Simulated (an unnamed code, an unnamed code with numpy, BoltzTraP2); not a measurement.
## LiVO2: Seebeck coefficient, 600 K against p-type doping, fitted and tested on a withheld row

System: LiVO2, 1 Li, 1 V and 2 O in the cell, space group R-3m. Cell as run: a = 5.110, b = 5.110, c = 5.110 Å, angles 33.4, 33.4, 33.4°, 4 atoms. From the study “Band extrema and thermoelectric coefficients of LiVO2”.

Method: DFT PBEsol+U, scalar-relativistic, plane waves, PAW (unnamed code). Settings shared by all rows: cutoff 420 eV, Gaussian occupations. Semilocal functionals usually give gaps that are too small, and light masses that are too light along with them. With a net moment the two band edges can belong to opposite spins, so this gap need not be an optical one.

Boltzmann transport in rigid bands with a constant relaxation time, without phonon drag. Mean of the diagonal.

The table, with one value held back:

```
p-type doping (cm⁻³)  Seebeck coefficient, 600 K (μV/K)
            1.000e17                             1040.3
            1.000e18                              841.9
            3.000e18                              747.2
            1.000e19                              643.5
            3.000e19                              548.9
            1.000e20                              445.4
            3.000e20                                  ?
            1.000e21                              250.4
```

**Question.** Choose a law, fit it, and give the withheld Seebeck coefficient, 600 K (p-type doping = 3.000e20 cm⁻³).

**Law.** For a non-degenerate semiconductor the Seebeck coefficient moves by (k/e) ln 10 = 198 μV/K for each decade of carriers, a straight line in log10 n. Only rows with |S| over 200 μV/K (a picked bound, near the onset of degeneracy) and past any maximum of |S| are used. In symbols, S = c0 + c1 log10 n, with Seebeck coefficient, 600 K in μV/K.

**Fit.** Least squares on 7 rows: the means are 18.9934 for log10 n and 645.371 for the value; the sums about the means are Sxx = 10.5008 and Sxy = -2075.57. So c1 = Sxy/Sxx = -197.659 and c0 = 645.371 − c1 × 18.9934 = 4399.6.

```
p-type doping (cm⁻³)  log10 n  computed      fit  computed − fit
            1.000e17       17    1040.3  1039.40            0.90
            1.000e18       18     841.9   841.74            0.16
            3.000e18   18.477     747.2   747.45           -0.25
            1.000e19       19     643.5   644.08           -0.58
            3.000e19   19.477     548.9   549.80           -0.90
            1.000e20       20     445.4   446.42           -1.02
            1.000e21       21     250.4   248.76            1.64
```

The slope is -198 μV/K a decade, 100 % of the non-degenerate 198.

**Prediction.** At p-type doping = 3.000e20 cm⁻³, log10 n = 20.477, so the law predicts 352.14 μV/K. The computed value is 351.6 μV/K, 0.54 below the prediction (0.2 % of it). The row lies between fitted rows, so this is an interpolation. The miss is smaller than the rms residual of the fit, 0.91.

Measured cost of this study's runs, whether or not they are used above (unnamed code, PBEsol+U, spin-polarised, LiVO2, 4 atoms, cutoff 420 eV), all on 2 threads of Intel Xeon Platinum 8488C (Sapphire Rapids), shared host:

| run | k-mesh | dense mesh | runs | wall time |
| --- | --- | --- | --- | --- |
| SCF | 9×9×9 | – | 1 | 6.2 s |
| cell relaxation | 9×9×9 | – | 1 | 27 s |
| cell relaxation | 12×12×12 | – | 2 | 32 to 36 s each |
| SCF, dense-mesh levels and bands, from a saved state | 12×12×12 | 18×18×18 | 1 | 53 s |
| SCF and states at listed k-points, from a saved state | 12×12×12 | – | 3 | 46 to 48 s each |

[Launcher and loader lines and one remark on files are left out of these logs.]

[Logs are printed without paths, hosts, clocks, repeated set-up lines and the standing remarks that a program may print on its own settings, such as how far it seeks lower states.]

[Hosts, paths, dates, database ids (printed as entryN), source tags and the programs' standing remarks are cut or masked in the printed files.]
